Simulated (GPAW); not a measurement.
# BiTeI (P3m1): changed settings of a GW run in GPAW

A base run on BiTeI (P3m1), then changed inputs.

Main program and level: GPAW 26.7.0; LDA and many-body steps on it, plane waves.

### Step 1. The structure

The structure is trigonal, space group P3m1 (No. 156). Conventional cell: a = 4.339 Å, b = 4.339 Å, c = 6.854 Å, α = 90.00°, β = 90.00°, γ = 120.00°. Nearest to Bi lie 3 Te at 2.98 Å and 3 I at 3.20 Å. Nearest to Te lie 3 Bi at 2.98 Å. Nearest to I lie 3 Bi at 3.20 Å. Farther neighbours and most contacts between anions are not listed.

Coordinates:

```
Bi Te I
1.0
     4.33910    0.00000    0.00000
    -2.16955    3.75777    0.00000
     0.00000    0.00000    6.85400
Bi Te I
1 1 1
Direct
  0.00000 0.00000 0.92134
  0.66667 0.33333 0.68688
  0.33333 0.66667 0.21109
```

The lattice is a measured one from papers, the positions are the Materials Project's; both are kept fixed. Spin-orbit coupling is left out unless a step names it.

### Step 2. Base

This step: GPAW 26.7.0; G0W0 on LDA, plane waves, PAW.

G0W0 replaces the xc potential by the self-energy, built once from these orbitals. Only a window of levels is corrected, while the sums run over the empty bands that the input names.

Contents of run.py:

```python
import json
import numpy as np
from gpaw.mpi import world
from gpaw.response.g0w0 import G0W0

gw = G0W0('full.gpw',
    filename='gw',
    kpts=[0, 2],
    bands=(12, 16),
    ecut=100,
    nbands=253,
    integrate_gamma='WS',
    ppa=True)
gw.calculate()
res = {mode: {k: v for k, v in r.items() if k != 'sigma_eskwn'}
       for mode, r in gw.all_results.items()}

if world.rank == 0:
    with open('result.json', 'w') as f:
        json.dump(res, f, default=lambda x: x.tolist())
```

The run is started by

```sh
$ mpirun -n 8 gpaw python run.py
```

Numbers of over 12 decimals in the logs are rounded to 6 here.

The program printed:

```text
Using integrator: PointIntegrator
FrequencyGridDescriptor(from 0.000+0.000j to 0.000+27.211j eV, 2 points)
Nonperiodic BCs:  [False False False]
Using integrator: PointIntegrator
FrequencyGridDescriptor(from 0.000+0.000j to 0.000+27.211j eV, 2 points)
Nonperiodic BCs:  [False False False]
  ___  _ _ _
 |   || | | |
 | | || | | |
 |__ ||_____|
 |___|

BZ k-points: Symmetries present (total): 6

  [... matrices ...]
36 k-points: 3 x 3 x 4 Monkhorst-Pack grid + [0.000000,0.000000,1/8]
10 k-points in the irreducible part of the Brillouin zone
       k-points in crystal coordinates                weights
   0:     0.00000000    0.00000000    0.00000000          1/36
   1:     0.00000000    0.00000000    0.25000000          2/36
   2:     0.00000000    0.00000000    0.50000000          1/36
   3:     0.33333333    0.00000000   -0.25000000          6/36
   4:     0.33333333    0.00000000    0.00000000          6/36
   5:     0.33333333    0.00000000    0.25000000          6/36
   6:     0.33333333    0.00000000    0.50000000          6/36
   7:     0.33333333    0.33333333    0.00000000          2/36
   8:     0.33333333    0.33333333    0.25000000          4/36
   9:     0.33333333    0.33333333    0.50000000          2/36

Distributing spins, k-points and bands (1 x 2 x 4) over 8 processes
Number of blocks: 1

Quasi particle states:
k-points (IBZ indices): [0, 2]
Band range: (12, 16)
  [... matrices ...]
Computational parameters:
Plane wave cut-off: 100 eV
Number of bands: 253
Coulomb cutoff: None
Broadening: 0.1 eV

fxc modes: GW
Kernel: RPA
Using Godby-Needs plasmon-pole approximation:
  Fitting energy: i*E0, E0 = 1.000 Hartree
Summing all q:

Calculating screened Coulomb potential
No Coulomb truncation
FrequencyGridDescriptor(from 0.000+0.000j to 0.000+27.211j eV, 2 points)
Removing empty qpoint cache files...

Calculating chi0 body with:
    Ground state adapter containing:
    Number of spins: 1
    Number of kpoints: 36
    Number of irreducible kpoints: 10
    Number of completely occupied states: 14
    Number of partially occupied states: 14
    Occupied states memory: 4.306640625 M / cpu

    Linear response parametrization:
    q_c: [0.0, 0.0, 0.0]
    Number of frequency points: 2
    Planewave cutoff: 100.0
    Number of bands: 253
    Number of planewaves: 263
    Broadening (eta): 1e-06
    comm.size: 8
    kncomm.size: 8
    blockcomm.size: 1

    Memory estimate of potentially large arrays:
        chi0_wGG: 2.110870 M / cpu
Integrating chi0 body.

Symmetries of q_c:
    Direct symmetries (Uq -> q): 6
    Indirect symmetries (TUq -> q): 6
In total 12 allowed symmetries.

  [... matrices ...]
10 groups of equivalent kpoints. 72.222222% reduction.

Integral kind: response function
Integrating chi0 head and wings.

Symmetries of q_c:
    Direct symmetries (Uq -> q): 6
    Indirect symmetries (TUq -> q): 6
In total 12 allowed symmetries.

  [... matrices ...]
10 groups of equivalent kpoints. 72.222222% reduction.

Integral kind: response function wings

Calculating chi0 body with:
    Ground state adapter containing:
    Number of spins: 1
    Number of kpoints: 36
    Number of irreducible kpoints: 10
    Number of completely occupied states: 14
    Number of partially occupied states: 14
    Occupied states memory: 4.306640625 M / cpu

[... the further q-points ...]

Results:
f:      Occupation numbers
eps:     KS-eigenvalues [eV]
vxc:     KS vxc [eV]
exx:     Exact exchange [eV]
sigma:   Self-energies [eV]
dsigma:  Self-energy derivatives
Z:       Renormalization factors
qp:      QP-energies [eV]

k-point 0 (0): (0.000, 0.000, 0.000)                GW
band       f     eps     vxc     exx   sigma  dsigma       Z      qp
                                                                   GW
  12   1.000   3.075 -14.596 -16.406   1.473  -0.284   0.779   2.813
  13   1.000   3.366 -14.164 -15.426   1.113  -0.278   0.782   3.250
  14   0.000   5.331 -13.225  -9.457  -3.160  -0.263   0.792   5.812
  15   0.000   6.124 -14.007 -10.239  -3.132  -0.267   0.789   6.626

k-point 1 (2): (0.000, 0.000, 0.500)                GW
band       f     eps     vxc     exx   sigma  dsigma       Z      qp
                                                                   GW
  12   1.000   3.241 -14.821 -16.582   1.438  -0.283   0.780   2.989
  13   1.000   3.854 -14.460 -15.084   0.627  -0.272   0.786   3.856
  14   0.000   5.051 -13.453  -9.765  -3.053  -0.255   0.797   5.557
  15   0.000   5.877 -13.612  -9.966  -3.056  -0.263   0.792   6.345
```

Wall time 36 s (8 MPI ranks of AMD EPYC 9B45 (Zen 5), shared host); peak memory 3.3 GiB.

This step gave:

```yaml
g0w0_gap_on_the_points_computed: 1.701 eV
least_direct_g0w0_gap_on_the_computed_points: 1.701 eV
z_at_the_valence_top: 0.7861
z_at_the_conduction_bottom: 0.7965
starting_gap_on_the_mesh: 1.197 eV
k_of_the_valence_top: 0, 0, 0.5
k_of_the_conduction_bottom: 0, 0, 0.5
```

The gap on the mesh goes from 1.20 eV to 1.70 eV, a correction of +0.50 eV.

### Step 3. Low response cutoff

Changes to run.py since step 2:

```diff
@@ -9,3 +9,3 @@
     bands=(12, 16),
-    ecut=100,
+    ecut=20,
     nbands=253,
```

The run is started by

```sh
$ mpirun -n 8 gpaw python run.py
```

The program printed:

```text
Using integrator: PointIntegrator
FrequencyGridDescriptor(from 0.000+0.000j to 0.000+27.211j eV, 2 points)
Nonperiodic BCs:  [False False False]
Using integrator: PointIntegrator
FrequencyGridDescriptor(from 0.000+0.000j to 0.000+27.211j eV, 2 points)
Nonperiodic BCs:  [False False False]
  ___  _ _ _
 |   || | | |
 | | || | | |
 |__ ||_____|
 |___|

BZ k-points: Symmetries present (total): 6

  [... matrices ...]
36 k-points: 3 x 3 x 4 Monkhorst-Pack grid + [0.000000,0.000000,1/8]
10 k-points in the irreducible part of the Brillouin zone
       k-points in crystal coordinates                weights
   0:     0.00000000    0.00000000    0.00000000          1/36
   1:     0.00000000    0.00000000    0.25000000          2/36
   2:     0.00000000    0.00000000    0.50000000          1/36
[...]
8:     0.33333333    0.33333333    0.25000000          4/36
   9:     0.33333333    0.33333333    0.50000000          2/36

Distributing spins, k-points and bands (1 x 2 x 4) over 8 processes
Number of blocks: 1

Quasi particle states:
k-points (IBZ indices): [0, 2]
Band range: (12, 16)
  [... matrices ...]
Computational parameters:
Plane wave cut-off: 20 eV
Number of bands: 253
Coulomb cutoff: None
Broadening: 0.1 eV

fxc modes: GW
Kernel: RPA
Using Godby-Needs plasmon-pole approximation:
  Fitting energy: i*E0, E0 = 1.000 Hartree
Summing all q:

Calculating screened Coulomb potential
No Coulomb truncation
FrequencyGridDescriptor(from 0.000+0.000j to 0.000+27.211j eV, 2 points)
Removing empty qpoint cache files...

Calculating chi0 body with:
    Ground state adapter containing:
    Number of spins: 1
    Number of kpoints: 36
    Number of irreducible kpoints: 10
    Number of completely occupied states: 14
    Number of partially occupied states: 14
[...]
q_c: [0.0, 0.0, 0.0]
    Number of frequency points: 2
    Planewave cutoff: 20.0
    Number of bands: 253
    Number of planewaves: 23
    Broadening (eta): 1e-06
    comm.size: 8
    kncomm.size: 8
    blockcomm.size: 1

    Memory estimate of potentially large arrays:
        chi0_wGG: 0.016144 M / cpu
Integrating chi0 body.

Symmetries of q_c:
    Direct symmetries (Uq -> q): 6
    Indirect symmetries (TUq -> q): 6
In total 12 allowed symmetries.

  [... matrices ...]
10 groups of equivalent kpoints. 72.222222% reduction.

Integral kind: response function
Integrating chi0 head and wings.

Symmetries of q_c:
    Direct symmetries (Uq -> q): 6
    Indirect symmetries (TUq -> q): 6
In total 12 allowed symmetries.

  [... matrices ...]
10 groups of equivalent kpoints. 72.222222% reduction.

Integral kind: response function wings

Calculating chi0 body with:
    Ground state adapter containing:
    Number of spins: 1
    Number of kpoints: 36
    Number of irreducible kpoints: 10
    Number of completely occupied states: 14
    Number of partially occupied states: 14
    Occupied states memory: 4.306640625 M / cpu

[... the further q-points ...]

Results:
f:      Occupation numbers
eps:     KS-eigenvalues [eV]
vxc:     KS vxc [eV]
exx:     Exact exchange [eV]
sigma:   Self-energies [eV]
dsigma:  Self-energy derivatives
Z:       Renormalization factors
qp:      QP-energies [eV]

k-point 0 (0): (0.000, 0.000, 0.000)                GW
band       f     eps     vxc     exx   sigma  dsigma       Z      qp
                                                                   GW
  12   1.000   3.075 -14.596 -16.406   2.121  -0.258   0.795   3.323
  13   1.000   3.366 -14.164 -15.426   1.742  -0.254   0.797   3.749
  14   0.000   5.331 -13.225  -9.457  -2.734  -0.242   0.805   6.164
[...]
k-point 1 (2): (0.000, 0.000, 0.500)                GW
band       f     eps     vxc     exx   sigma  dsigma       Z      qp
                                                                   GW
[...]
14   0.000   5.051 -13.453  -9.765  -2.637  -0.236   0.809   5.902
  15   0.000   5.877 -13.612  -9.966  -2.535  -0.241   0.806   6.772
```

Elapsed: 21 s, on 8 MPI ranks; peak memory 3.5 GiB.

Numbers from this step:

```yaml
g0w0_gap_on_the_points_computed: 1.581 eV
least_direct_g0w0_gap_on_the_computed_points: 1.581 eV
z_at_the_valence_top: 0.8015
z_at_the_conduction_bottom: 0.8088
starting_gap_on_the_mesh: 1.197 eV
k_of_the_valence_top: 0, 0, 0.5
k_of_the_conduction_bottom: 0, 0, 0.5
```

### Step 4. Treatment of q = 0

Changes to run.py since step 3:

```diff
@@ -9,5 +9,5 @@
     bands=(12, 16),
-    ecut=20,
+    ecut=100,
     nbands=253,
-    integrate_gamma='WS',
+    integrate_gamma='sphere',
     ppa=True)
```

The run is started by

```sh
$ mpirun -n 8 gpaw python run.py
```

The program printed:

```text
Using integrator: PointIntegrator
FrequencyGridDescriptor(from 0.000+0.000j to 0.000+27.211j eV, 2 points)
Nonperiodic BCs:  [False False False]
Using integrator: PointIntegrator
FrequencyGridDescriptor(from 0.000+0.000j to 0.000+27.211j eV, 2 points)
Nonperiodic BCs:  [False False False]
  ___  _ _ _
 |   || | | |
 | | || | | |
 |__ ||_____|
 |___|

BZ k-points: Symmetries present (total): 6

  [... matrices ...]
36 k-points: 3 x 3 x 4 Monkhorst-Pack grid + [0.000000,0.000000,1/8]
10 k-points in the irreducible part of the Brillouin zone
[...]
GW
  12   1.000   3.075 -14.596 -16.406   1.743  -0.298   0.770   3.024
  13   1.000   3.366 -14.164 -15.426   1.336  -0.290   0.775   3.424
  14   0.000   5.331 -13.225  -9.457  -3.431  -0.277   0.783   5.595
[...]
k-point 1 (2): (0.000, 0.000, 0.500)                GW
band       f     eps     vxc     exx   sigma  dsigma       Z      qp
                                                                   GW
[...]
14   0.000   5.051 -13.453  -9.765  -3.282  -0.269   0.788   5.372
  15   0.000   5.877 -13.612  -9.966  -3.339  -0.277   0.783   6.118
```

Wall time 35 s (8 MPI ranks); peak memory 3.2 GiB.

This step gave:

```
G0W0 gap on the points computed              : 1.331 eV
least direct G0W0 gap on the computed points : 1.331 eV
starting gap on the mesh                     : 1.197 eV
k of the valence top                         : 0, 0, 0.5
k of the conduction bottom                   : 0, 0, 0.5
```

Against G0W0 in GPAW (3×3×4 mesh, 253 bands, screening to 100 eV, Godby-Needs plasmon pole), the gap moves by −0.370 eV.

### Step 5. Fit frequency of the plasmon pole

Changes to run.py since step 4:

```diff
@@ -11,4 +11,5 @@
     nbands=253,
-    integrate_gamma='sphere',
-    ppa=True)
+    integrate_gamma='WS',
+    ppa=True,
+    E0=10.0)
 gw.calculate()
```

The run is started by

```sh
$ mpirun -n 8 gpaw python run.py
```

The program printed:

```text
Using integrator: PointIntegrator
FrequencyGridDescriptor(from 0.000+0.000j to 0.000+10.000j eV, 2 points)
Nonperiodic BCs:  [False False False]
Using integrator: PointIntegrator
FrequencyGridDescriptor(from 0.000+0.000j to 0.000+10.000j eV, 2 points)
Nonperiodic BCs:  [False False False]
  ___  _ _ _
 |   || | | |
 | | || | | |
 |__ ||_____|
 |___|

BZ k-points: Symmetries present (total): 6

  [... matrices ...]
36 k-points: 3 x 3 x 4 Monkhorst-Pack grid + [0.000000,0.000000,1/8]
10 k-points in the irreducible part of the Brillouin zone
[...]
GW
  12   1.000   3.075 -14.596 -16.406   1.644  -0.326   0.754   2.950
  13   1.000   3.366 -14.164 -15.426   1.288  -0.321   0.757   3.386
  14   0.000   5.331 -13.225  -9.457  -3.009  -0.298   0.770   5.916
[...]
k-point 1 (2): (0.000, 0.000, 0.500)                GW
band       f     eps     vxc     exx   sigma  dsigma       Z      qp
                                                                   GW
[...]
14   0.000   5.051 -13.453  -9.765  -2.902  -0.289   0.776   5.661
  15   0.000   5.877 -13.612  -9.966  -2.899  -0.301   0.769   6.452
```

It took 36 s on 8 MPI ranks; peak memory 3.6 GiB.

This step gave:

```yaml
g0w0_gap_on_the_points_computed: 1.675 eV
least_direct_g0w0_gap_on_the_computed_points: 1.675 eV
starting_gap_on_the_mesh: 1.197 eV
k_of_the_valence_top: 0, 0, 0.5
k_of_the_conduction_bottom: 0, 0, 0.5
```

Against G0W0 in GPAW (3×3×4 mesh, 253 bands, screening to 100 eV, Godby-Needs plasmon pole), the gap moves by −0.026 eV.

(Part 1 of 2 ends here.)

[Paths, hosts, dates, memory and timing lines, banners, echoed tables and standing remarks are left out of the program output.]

[Logs are printed without paths, hosts, clocks, repeated set-up lines and the standing remarks that a program may print on its own settings, such as how far it seeks lower states.]

[Runs of the session that timed out or met a known fault of the program may be left out.]

[Hosts, paths, dates, database ids (printed as entryN), source tags and the programs' standing remarks are cut or masked in the printed files.]
